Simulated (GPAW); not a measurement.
Consider Rb2GeF6 (Fm-3m).

```xyz
9
Lattice="0.0000 4.2213 4.2213 4.2213 0.0000 4.2213 4.2213 4.2213 0.0000" Properties=species:S:1:pos:R:3 pbc="T T T"
Rb    2.1107    2.1107    2.1107
Rb    6.3320    6.3320    6.3320
Ge    0.0000    0.0000    0.0000
F     1.8114    4.2213    4.2213
F     6.6313    4.2213    4.2213
F     4.2213    4.2213    1.8114
F     4.2213    1.8114    4.2213
F     4.2213    6.6313    4.2213
F     4.2213    4.2213    6.6313
```

Absorber: atom 3, with 6 F at 1.81 Å (octahedral, site symmetry m-3m). Method: GPAW, LDA, full core hole (charged cell), 9-atom cell with 6.0 Å between holes, 4×4×4 k points, dipole transitions, Gaussian full width 1.96 eV up to 4 eV, rising linearly to 3.5 eV at 25 eV.

Q: Predict the near-edge structure at the Ge K edge.

Main maxima up to 30 eV above the zero (height): 5.8 eV (4.50) and 24.0 eV (0.52). A K edge sees empty p states on the absorber. 

The Ge K spectrum (energy from the lowest empty level; intensity scaled to a mean of 1 over the first 20 eV):

| E (eV) | intensity |
| --- | --- |
| -2.0 | 0.00 |
| -1.0 | 0.00 |
| 0.0 | 0.00 |
| 1.0 | 0.00 |
| 2.0 | 0.00 |
| 3.0 | 0.11 |
| 4.0 | 1.04 |
| 5.0 | 3.44 |
| 6.0 | 4.42 |
| 7.0 | 2.99 |
| 8.0 | 2.07 |
| 9.0 | 1.57 |
| 10.0 | 0.91 |
| 11.0 | 0.38 |
| 12.0 | 0.22 |
| 13.0 | 0.23 |
| 14.0 | 0.28 |
| 15.0 | 0.34 |
| 16.0 | 0.36 |
| 17.0 | 0.38 |
| 18.0 | 0.42 |
| 19.0 | 0.44 |
| 20.0 | 0.42 |
| 21.0 | 0.39 |
| 22.0 | 0.41 |
| 23.0 | 0.47 |
| 24.0 | 0.52 |
| 25.0 | 0.49 |
| 26.0 | 0.45 |
| 27.0 | 0.44 |
| 28.0 | 0.46 |
| 29.0 | 0.48 |
| 30.0 | 0.47 |
| 31.0 | 0.47 |
| 32.0 | 0.46 |

The script folds with a Gaussian, whereas the core hole's own line is a Lorentzian, so the onset is too steep and the first peak too high. The holes are only 6.0 Å apart, so the shape is probably not converged with cell size; no larger cell was run here. The mesh is coarse (0.32 Å⁻¹ between points), so small maxima may be mesh ripples. The structure is a computed Materials Project entry and may be a hypothetical form.

Measured cost of the runs behind these results (GPAW, LDA, Rb2GeF6, 9 atoms, cutoff 500 eV), all on 4 MPI ranks of Intel Xeon 6975P-C (Granite Rapids), shared host:

| run | k-mesh | spectrum's k-mesh | empty bands | core hole | wall time |
| --- | --- | --- | --- | --- | --- |
| SCF | 5×5×5 | – | – | – | 7.3 s |
| core-level spectrum | 4×4×4 | 4×4×4 | 92 | FCH | 13 s |

[Banner, clock and machine lines of the logs are left out without a mark of their own.]

[Logs are printed without paths, hosts, clocks, repeated set-up lines and the standing remarks that a program may print on its own settings, such as how far it seeks lower states.]

[Hosts, paths, dates, database ids (printed as entryN), source tags and the programs' standing remarks are cut or masked in the printed files.]

[Lists of maxima count a maximum above −3 eV only where it reaches 4 % of the highest in the window and stands out from its surroundings by 2 % of it (1.5 % where it reaches 55 %); shoulders and weaker maxima are passed over, and of the rest the first, up to two pre-edge ones and the few strongest are named.]
